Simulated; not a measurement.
## Magnetic state of TbCo2B2C from several starts

Wanted: the moments of TbCo2B2C and the energy of each order that was tried.

Main program and level: unnamed code; PBE with U = 6 eV on Tb f; plane-wave spin-polarised DFT, collinear, default PAW files, self-consistent single point.

In doubt: a part-filled 4f shell, where there is one, can sit in one of many states, so energies may not be the lowest and differences between runs may mislead.

## Step 1: Set-up

The structure is tetragonal, space group I4/mmm (No. 139). The conventional cell has a = 3.549 Å, b = 3.549 Å, c = 10.280 Å, α = 90.00°, β = 90.00°, γ = 90.00°. Nearest to Tb lie 4 C at 2.51 Å and 8 B at 2.92 Å. Nearest to Co lie 4 B at 2.07 Å. Nearest to B lie 1 C at 1.50 Å and 4 Co at 2.07 Å and 4 Tb at 2.92 Å. Nearest to C lie 2 B at 1.50 Å and 4 Tb at 2.51 Å. Farther neighbours are not listed.

## Step 2: Run 1 (ferro +++)

The first start has every moment pointing the same way.

Contents of input.yaml:

```yaml
crystal:
  lattice:
    - [-1.774477, 1.774477, 5.139977]
    - [1.774477, -1.774477, 5.139977]
    - [1.774477, 1.774477, -5.139977]
  atoms:
    - { symbol: Tb, position: [0.5, 0.5, 0.0], spin: 6.0 }
    - { symbol: Co, position: [0.25, 0.75, 0.5], spin: 2.0 }
    - { symbol: Co, position: [0.75, 0.25, 0.5], spin: 2.0 }
    - { symbol: B, position: [0.146107, 0.146107, 0.0] }
    - { symbol: B, position: [0.853893, 0.853893, 0.0] }
    - { symbol: C, position: [0.0, 0.0, 0.0] }
magnetization:
  spin_polarized: true
kpoints:
  mp_grid: { grid: [14, 14, 14] }
hamiltonian:
  xc: pbe
  hubbard: { sites: [{ species: Tb, l: f, u_eff: 6.0 }] }
scf:
  occupations: { method: fermi_dirac, width: 0.1 }
checkpoint:
  write: ground.run
  compress: false
  write_wavefunctions: false
  write_every: 100000
output:
  write_density: true
  write_potential: true
  elf: true
  volumetric_format: npy
```

Launch:

```bash
> dft run input.yaml --threads 4 --pin off --max-ram 8192MiB --backend cpu --events-out ev --progress --plain --runs-dir out
```

Numbers of over 12 decimals in the logs are rounded to 6 here.

Output:

```text
Tb: projections on atomic orbitals take those of the free atom [Kr 4d10] 4f9 5s2 5p6 5d0 6s2, of charge +0.00 (hamiltonian.pseudopotentials.projection_atoms); the dataset's partial waves leave at most 4.5e-4 of an orbital's norm unspanned inside its sphere
Co: projections on atomic orbitals take those of the free atom [Ne] 3s2 3p6 3d7 4s2, of charge +0.00 (hamiltonian.pseudopotentials.projection_atoms); the dataset's partial waves leave at most 1.4e-6 of an orbital's norm unspanned inside its sphere
B: projections on atomic orbitals take those of the free atom [He] 2s2 2p1, of charge +0.00 (hamiltonian.pseudopotentials.projection_atoms); the dataset's partial waves leave at most 3.0e-9 of an orbital's norm unspanned inside its sphere
C: projections on atomic orbitals take those of the free atom [He] 2s2 2p2, of charge +0.00 (hamiltonian.pseudopotentials.projection_atoms); the dataset's partial waves leave at most 3.7e-9 of an orbital's norm unspanned inside its sphere
Engine: dft, aarch64-unknown-linux-gnu
Pseudopotentials: kind: paw
Pseudopotential: Tb, paw, valence charge 19, recommended cutoff 420 eV (normal), Tb.paw
Pseudopotential: Co, paw, valence charge 17, recommended cutoff 420 eV (normal), Co.paw
Pseudopotential: B, paw, valence charge 3, recommended cutoff 420 eV (normal), B.paw
Pseudopotential: C, paw, valence charge 4, recommended cutoff 420 eV (normal), C.paw
Functional definition: PBE
  parameter kappa = 0.804
  parameter beta = 0.066725
  exchange = pbe_x(kappa = kappa, mu = beta*pi^2/3)
  correlation = pbe_c(beta = beta)
Crystal: 6 atoms, lattice volume = 64.738 Å³
Basis set: ecut = 420 eV, 1281 PW (Γ)
Bands: 45, of which v1, the nominal top of the filled ones, is band 32 counted from 1 (31 counted from 0)
Symmetry: 16 space group operations
Space group: I4/mmm (ITA 139), of the structure as read, at distance tolerance 4.0e-5 Å
Magnetic group: BNS 139.531 (UNI 1191), of the structure as read, at distance tolerance 4.0e-5 Å
k-points: 244 of 2744
Non-local potential: Tb, projectors of the file, l = 0: 3, l = 1: 2, l = 2: 2, l = 3: 3
Non-local potential: Co, projectors of the file, l = 0: 3, l = 1: 2, l = 2: 3, l = 3: 1
Non-local potential: B, projectors of the file, l = 0: 2, l = 1: 2, l = 2: 1
Non-local potential: C, projectors of the file, l = 0: 2, l = 1: 2, l = 2: 1
PAW form: soft (Blöchl's): semilocal exchange-correlation on the pseudo side does not see the compensation charge
PAW one-centre angular grid: Tb, 590 points (default); XC on 64 Gauss nodes
PAW one-centre angular grid: Co, 590 points (default); XC on 64 Gauss nodes
PAW one-centre angular grid: B, 110 points (default); XC on 64 Gauss nodes
PAW one-centre angular grid: C, 110 points (default); XC on 64 Gauss nodes
Initial density: superposition of atomic densities (chi_scale 0.1, normalization cell, long waves kept (reshape's long-wave potential 0.07 eV rms))
Starting moments: Σ|m| = 4 μB on 2 of 6 sites
Initial wavefunctions: pseudopotential atomic-orbital guess
Functional: x = pbe(κ = 0.804, μ = 0.219515), c = pbe(β = 0.066725)
SCF iter   1: F=—  HF=-20762.577071 eV  |F-HF|=—  |Δ(HF+E_count)|=         —  Δρ=1.33e-1 (↑6.14e-2 ↓1.33e-1)  dr2=1.29e1  dr2_m=4.50e0  M=7.319 μB ∫|m|=7.829 μB  β_m=0.30  ethr=3.10e-3  ⟨swp⟩=5.9  Hψ=79441  notcnv=0  defer=245
preconditioner: auto → Kerker (q_TF=auto, 2.716 Å⁻¹)  [metal: Δε(μ)=0.003 eV  Ē_g=10.186 eV  σ=0.100 eV  W_gap=0.01  n_scr=24 (ndim 8)  ℏωp=31.0 eV  f_vac=0.000  D(μ)=4.33/eV (n_scr^D=32)]
spin=Collinear: Kerker preconditioning applied to the charge; magnetization (m = ρ↑ − ρ↓) channel mixes plain (no charge-response kernel on spin).
SCF iter   2: F=—  HF=-20761.983516 eV  |F-HF|=—  |Δ(HF+E_count)|=   5.94e-1  Δρ=7.60e-2 (↑7.60e-2 ↓7.42e-2)  dr2=6.12e0  dr2_m=2.55e0  M=7.269 μB ∫|m|=7.799 μB  β_m=0.57  ethr=3.10e-3  ⟨swp⟩=2.4  Hψ=37433  notcnv=0  defer=3
SCF iter   3: F=—  HF=-20763.080548 eV  |F-HF|=—  |Δ(HF+E_count)|=    1.10e0  Δρ=1.53e-1 (↑4.94e-2 ↓1.53e-1)  dr2=2.40e1  dr2_m=1.68e0  M=6.569 μB ∫|m|=7.014 μB  β_m=0.19  ethr=3.10e-3  ⟨swp⟩=3.1  Hψ=47751  notcnv=0  defer=1  recentre
SCF iter   4: F=—  HF=-20761.400963 eV  |F-HF|=—  |Δ(HF+E_count)|=    1.68e0  Δρ=4.83e-2 (↑4.83e-2 ↓4.52e-2)  dr2=2.53e0  dr2_m=1.01e0  M=7.017 μB ∫|m|=7.458 μB  β_m=0.37  ethr=3.10e-3  ⟨swp⟩=2.9  Hψ=48797  notcnv=0
SCF iter   5: F=—  HF=-20760.889446 eV  |F-HF|=—  |Δ(HF+E_count)|=   5.12e-1  Δρ=1.38e-2 (↑1.38e-2 ↓1.17e-2)  dr2=1.82e-1  dr2_m=7.58e-2  M=6.575 μB ∫|m|=6.868 μB  β_m=0.68  ethr=3.10e-3  ⟨swp⟩=3.2  Hψ=44294  notcnv=0
SCF iter   6: F=—  HF=-20760.932999 eV  |F-HF|=—  |Δ(HF+E_count)|=   4.36e-2  Δρ=7.15e-3 (↑7.15e-3 ↓3.89e-3)  dr2=3.66e-2  dr2_m=9.01e-3  M=6.442 μB ∫|m|=6.629 μB  β_m=0.81  ethr=2.88e-4  ⟨swp⟩=2.3  Hψ=42990  notcnv=0
SCF iter   7: F=—  HF=-20760.937606 eV  |F-HF|=—  |Δ(HF+E_count)|=   4.61e-3  Δρ=4.05e-3 (↑4.05e-3 ↓2.34e-3)  dr2=7.88e-3  dr2_m=5.10e-3  M=6.349 μB ∫|m|=6.500 μB  β_m=0.87  ethr=5.81e-5  ⟨swp⟩=2.0  Hψ=32879  notcnv=0
SCF iter   8: F=—  HF=-20760.940400 eV  |F-HF|=—  |Δ(HF+E_count)|=   2.79e-3  Δρ=5.34e-3 (↑1.10e-3 ↓5.34e-3)  dr2=1.63e-2  dr2_m=3.49e-3  M=6.261 μB ∫|m|=6.390 μB  β_m=0.93  ethr=1.25e-5  ⟨swp⟩=2.5  Hψ=38855  notcnv=0
SCF iter   9: F=—  HF=-20760.940563 eV  |F-HF|=—  |Δ(HF+E_count)|=   1.63e-4  Δρ=2.29e-3 (↑2.29e-3 ↓1.59e-3)  dr2=1.77e-3  dr2_m=1.98e-3  M=6.196 μB ∫|m|=6.315 μB  β_m=0.97  ethr=1.25e-5  ⟨swp⟩=1.8  Hψ=27515  notcnv=0
SCF iter  10: F=—  HF=-20760.944038 eV  |F-HF|=—  |Δ(HF+E_count)|=   3.47e-3  Δρ=4.77e-3 (↑4.77e-3 ↓2.12e-3)  dr2=2.84e-2  dr2_m=1.11e-3  M=6.098 μB ∫|m|=6.218 μB  β_m=0.56  ethr=2.82e-6  ⟨swp⟩=2.2  Hψ=37232  notcnv=0  recentre
[...]
Initial density: handed on by an earlier stage of this run
Starting moments: Σ|m| = 4 μB on 2 of 6 sites; this step starts from the density that it was given
[...]
iteration 1: the SCF starts in the orbital order of the open f shells that the search before it chose, by its bands or by converging an SCF in each of two, with that order's moments; the next order that was found lies 6 meV higher
preconditioner: auto → Kerker (q_TF=auto, 2.716 Å⁻¹)  [metal: Δε(μ)=0.002 eV  Ē_g=10.882 eV  σ=0.100 eV  W_gap=0.00  n_scr=24 (ndim 8)  ℏωp=31.0 eV  f_vac=0.000  D(μ)=4.20/eV (n_scr^D=32)]
spin=Collinear: Kerker preconditioning applied to the charge; magnetization (m = ρ↑ − ρ↓) channel mixes plain (no charge-response kernel on spin).
[...]
SCF iter   5: F=—  HF=-20760.968945 eV  |F-HF|=—  |Δ(HF+E_count)|=   2.40e-3  Δρ=1.36e-3 (↑1.36e-3 ↓1.05e-3)  dr2=2.32e-3  dr2_m=2.23e-5  M=5.749 μB ∫|m|=6.550 μB  β_m=0.71  ethr=1.59e-6  ⟨swp⟩=2.0  Hψ=37787  notcnv=0  defer=1517
SCF iter   6: F=—  HF=-20760.968806 eV  |F-HF|=—  |Δ(HF+E_count)|=   1.38e-4  Δρ=6.70e-4 (↑6.70e-4 ↓3.91e-4)  dr2=4.49e-4  dr2_m=1.42e-5  M=5.748 μB ∫|m|=6.552 μB  β_m=0.70  ethr=1.59e-6  ⟨swp⟩=2.4  Hψ=33997  notcnv=0  defer=1542
SCF iter   7: F=—  HF=-20760.968730 eV  |F-HF|=—  |Δ(HF+E_count)|=   7.65e-5  Δρ=3.05e-4 (↑9.72e-5 ↓3.05e-4)  dr2=1.15e-4  dr2_m=8.18e-6  M=5.747 μB ∫|m|=6.554 μB  β_m=0.76  ethr=7.12e-7  ⟨swp⟩=2.0  Hψ=30048  notcnv=0  defer=1562
SCF iter   8: F=—  HF=-20760.968733 eV  |F-HF|=—  |Δ(HF+E_count)|=   3.36e-6  Δρ=3.34e-4 (↑1.42e-4 ↓3.34e-4)  dr2=1.22e-4  dr2_m=6.50e-6  M=5.745 μB ∫|m|=6.556 μB  β_m=0.88  ethr=1.83e-7  ⟨swp⟩=2.0  Hψ=24344  notcnv=0  defer=1562
SCF iter   9: F=—  HF=-20760.968732 eV  |F-HF|=—  |Δ(HF+E_count)|=   1.37e-6  Δρ=2.65e-4 (↑2.65e-4 ↓6.46e-5)  dr2=4.83e-5  dr2_m=6.84e-6  M=5.741 μB ∫|m|=6.563 μB  β_m=0.93  ethr=1.83e-7  ⟨swp⟩=2.1  Hψ=28773  notcnv=0  defer=1566
SCF iter  10: F=—  HF=-20760.968746 eV  |F-HF|=—  |Δ(HF+E_count)|=   1.39e-5  Δρ=4.13e-4 (↑4.13e-4 ↓2.03e-4)  dr2=2.07e-4  dr2_m=7.11e-6  M=5.737 μB ∫|m|=6.568 μB  β_m=0.42  ethr=7.67e-8  ⟨swp⟩=2.0  Hψ=26964  notcnv=0  defer=1566  recentre
SCF iter  11: F=—  HF=-20760.968731 eV  |F-HF|=—  |Δ(HF+E_count)|=   1.50e-5  Δρ=7.35e-5 (↑7.35e-5 ↓6.21e-5)  dr2=4.38e-7  dr2_m=2.37e-6  M=5.737 μB ∫|m|=6.568 μB  β_m=0.65  ethr=7.67e-8  ⟨swp⟩=2.0  Hψ=26034  notcnv=0  defer=1567
SCF iter  12: F=—  HF=-20760.968733 eV  |F-HF|=—  |Δ(HF+E_count)|=   2.06e-6  Δρ=3.71e-5 (↑2.29e-5 ↓3.71e-5)  dr2=2.11e-6  dr2_m=3.90e-8  M=5.730 μB ∫|m|=6.577 μB  β_m=0.67  ethr=6.95e-10  ⟨swp⟩=2.8  Hψ=40302  notcnv=0  defer=1574
SCF iter  13: F=—  HF=-20760.968733 eV  |F-HF|=—  |Δ(HF+E_count)|=   7.65e-8  Δρ=9.53e-6 (↑6.36e-6 ↓9.53e-6)  dr2=1.65e-7  dr2_m=4.88e-9  M=5.729 μB ∫|m|=6.579 μB  β_m=0.83  ethr=6.95e-10  ⟨swp⟩=1.5  Hψ=25256  notcnv=0  defer=1575
SCF iter  14: F=-20760.968733 eV  HF=-20760.968733 eV  |F-HF|=4.93e-9  |Δ(HF+E_count)|=   1.07e-8  Δρ=2.47e-6 (↑2.47e-6 ↓1.69e-6)  dr2=7.16e-9  dr2_m=5.74e-10  M=5.729 μB ∫|m|=6.579 μB  ethr=1.59e-10  ⟨swp⟩=6.3  Hψ=77765  notcnv=0
SCF 1 converged in 14 iterations: F = -20760.968733 eV  dr2 = 7.16e-9
  greatest PAW one-centre occupation: 1.000 electrons in one spin orbital (limit 2), on the Co atom at site 2 (counted from 0), in its partial waves of l = 0
SCF converged after 27 iterations (13 of them in the search for the orbital order of the open f shells)
Magnetization: 5.7292 μB (34.3646 up, 28.6354 down)
Absolute magnetization: 6.5790 μB (∫|ρ↑−ρ↓|, with the PAW one-centre terms)
Spin contamination: 0.3896 ħ² per cell (⟨S²⟩ above its minimum at these occupations)
Per-site moments (μB) at R_I (Å): [(5.962251, 1.035164), (-0.179300, 0.854326), (-0.179300, 0.854326), (0.00477072, 0.619564), (0.00477072, 0.619564), (-0.030260, 0.619564)]
Free energy (F): -20760.968733 eV
Harris-Foulkes:  -20760.968733 eV  (|F-HF|=4.93e-9)
Internal energy: -20760.834208 eV  (E = F + TS)
E sigma→0 (E₀):  -20760.901470 eV
Entropy (-TS):   -0.134525 eV (-22.421 meV/atom)
Fermi energy:    15.435693 eV
--- Per-component energies (eV) ---
  E_band       = -481.931684
  E_kinetic    = 1461.463020
  E_local      = -9542.192850  (includes V_loc(G=0)·N_el)
  E_nonlocal   = 1608.047549
  E_hartree    = 4018.717390
  E_xc         = -625.976787
  E_vxc        = -759.635017  (∫ρ·V_xc dr)
  E_hubbard    = 0.242908  (on-site DFT+U / exact-exchange correction)
  E_vhub       = -23.571041  (the Hubbard potential's part of the band-sum identity)
  E_paw        = -9995.775188  (= ΣΔE_a)
  E_vpaw       = -1263.481712  (= ΣTr[D̂ρ^β])
  E_aug_tail   = 0.000166  (compensation charges beyond the density's cutoff)
  E_ewald      = -7685.360415
  E_smearing   = -0.134525  (= −TS)
  E_closure    = 0.000000  (closes the sum)
  Σ components = -20760.968733   (vs F -20760.968733, Δ=0.00e0)
--- Band table (eV; the first three rows and the last of 488) ---
  k-point 0 ↑: bands = [... 28 lower, 13.9435, 14.9782, 15.1056, 15.2804, 15.2804, 15.6050, 15.6050, 15.6621, ... 9 higher]
  k-point 1 ↑: bands = [... 28 lower, 13.9853, 14.7024, 14.8545, 14.9384, 15.4580, 15.4973, 15.5984, 16.0120, ... 9 higher]
  k-point 2 ↑: bands = [... 28 lower, 14.0120, 14.3681, 14.5338, 14.8671, 15.1957, 15.2838, 15.4277, 16.6335, ... 9 higher]
  k-point 243 ↓: bands = [... 28 lower, 16.2012, 16.8215, 17.6421, 17.6421, 18.3875, 18.8187, 18.9404, 18.9404, ... 9 higher]
Occupation matrices written to <dir>
```

The job ended after 2.1 min (4 threads of Arm Neoverse V2, shared host; peak memory 1.5 GiB; 8.1 min of CPU time).

Site moment by atom:

| atom | site moment (μB) |
| --- | --- |
| Tb1 | 5.96 |
| Co2 | -0.18 |
| Co3 | -0.18 |
| B4 | 0.00 |
| B5 | 0.00 |
| C6 | -0.03 |

The run ends ferromagnetic, with moments up to 5.96 μB; some typed moments turned over.

Spin density in the ac plane of the conventional cell at fractional y = 0.000, with atoms of Tb and Co and B and C within 0.2 Å of it.

Ten even steps from '0' (-1 e/Å³) to '9' (14 e/Å³), each cell a mean:
```
00000000000000
00000000000000
00000000000000
00000000000000
00000000000000
00000000000000
00000000000000
00000000000000
00000000000000
00000000000000
21000000000001
96100000000037
64100000000025
10000000000000
00000000000000
00000000000000
00000000000000
00000000000000
00000000000000
00000000000000
00000000000000
00000000000000
00000000000000
00000000000000
```
Columns run along a (3.5 Å), rows up along c (10.3 Å), edges of the conventional cell, whose origin can differ from the input's. Atoms in or near the plane, at fractional coordinates: Tb at (0.00, 0.50), Co at (0.50, 0.25), Co at (0.50, 0.75), B at (0.00, 0.15), B at (0.00, 0.85), C at (0.00, 0.00).

Valence density in the ac plane of the conventional cell at fractional y = 0.000, with atoms of Tb and Co and B and C within 0.2 Å of it. It is the smooth field of the valence electrons, not physical close to the nuclei.

Ten steps, logarithmic in the rise over the least value, from '_' (0 e/Å³) to '@' (40 e/Å³), each cell a mean:
```
----::..____________..::::--
--::::..______________..::--
::::....______________....::
............................
........::--++**++--........
........--**@@@@%%++::......
______..--**%%@@##==::______
________..::------..________
____________________________
::::..__________________..::
**++==::____________..::==++
%%##++--..__________::==**##
####++--..__________::==**##
====::..______________::--==
....______________________..
__________........__________
________..--++**++--..______
______..--**@@@@%%++::..____
........--**%%@@##==::......
..........::------::........
........____________........
::::....______________..::::
----::..______________..::--
----::..____________..::----
```
Columns run along a (3.5 Å), rows up along c (10.3 Å), edges of the conventional cell, whose origin can differ from the input's. Atoms in or near the plane, at fractional coordinates: Tb at (0.00, 0.50), Co at (0.50, 0.25), Co at (0.50, 0.75), B at (0.00, 0.15), B at (0.00, 0.85), C at (0.00, 0.00).

ELF in the ac plane of the conventional cell at fractional y = 0.000, with atoms of Tb and Co and B and C within 0.2 Å of it. It is the smooth field of the valence electrons, not physical close to the nuclei.

Ten even steps from '_' (0.06) to '@' (0.93), each cell a mean:
```
==++####++::____..--**####++
%%%%##**==::..__..::++##%%%%
--==++++--::......::==++==--
__..==++==::......::==**--__
==++**==::--==++--::--++**==
++++==::::**@@@@%%==..::==++
--::::....++%%%%##--....::--
............::--::..........
....__......................
++==::..____......____..--==
######++..__________::**####
..++%%**--__________==####--
--**%%**::__________==####++
####++--..__________..==**##
::::..____..........____..::
............................
::::......::==++--......::::
==--::..::**@@@@%%==....----
++**++::::==##%%##--::--++++
::--**++--::::--::::==**++::
__..==++==::......::==++--__
******++--::......::==******
##%%%%**==::____..--++##%%%%
..==####++::____..--**##**--
```
Columns run along a (3.5 Å), rows up along c (10.3 Å), edges of the conventional cell, whose origin can differ from the input's. Atoms in or near the plane, at fractional coordinates: Tb at (0.00, 0.50), Co at (0.50, 0.25), Co at (0.50, 0.75), B at (0.00, 0.15), B at (0.00, 0.85), C at (0.00, 0.00).

(Continued in part 2 of 2.)

[Logs and program files are shortened in this print: banners, set-up blocks, solver, clock and traceback lines can be left out without a mark of their own.]

[Logs are printed without paths, hosts, clocks, repeated set-up lines and the standing remarks that a program may print on its own settings, such as how far it seeks lower states.]

[Hosts, paths, dates, database ids (printed as entryN), source tags and the programs' standing remarks are cut or masked in the printed files.]

[Where a cell is said to come from a database of computed structures, the database is the Materials Project.]
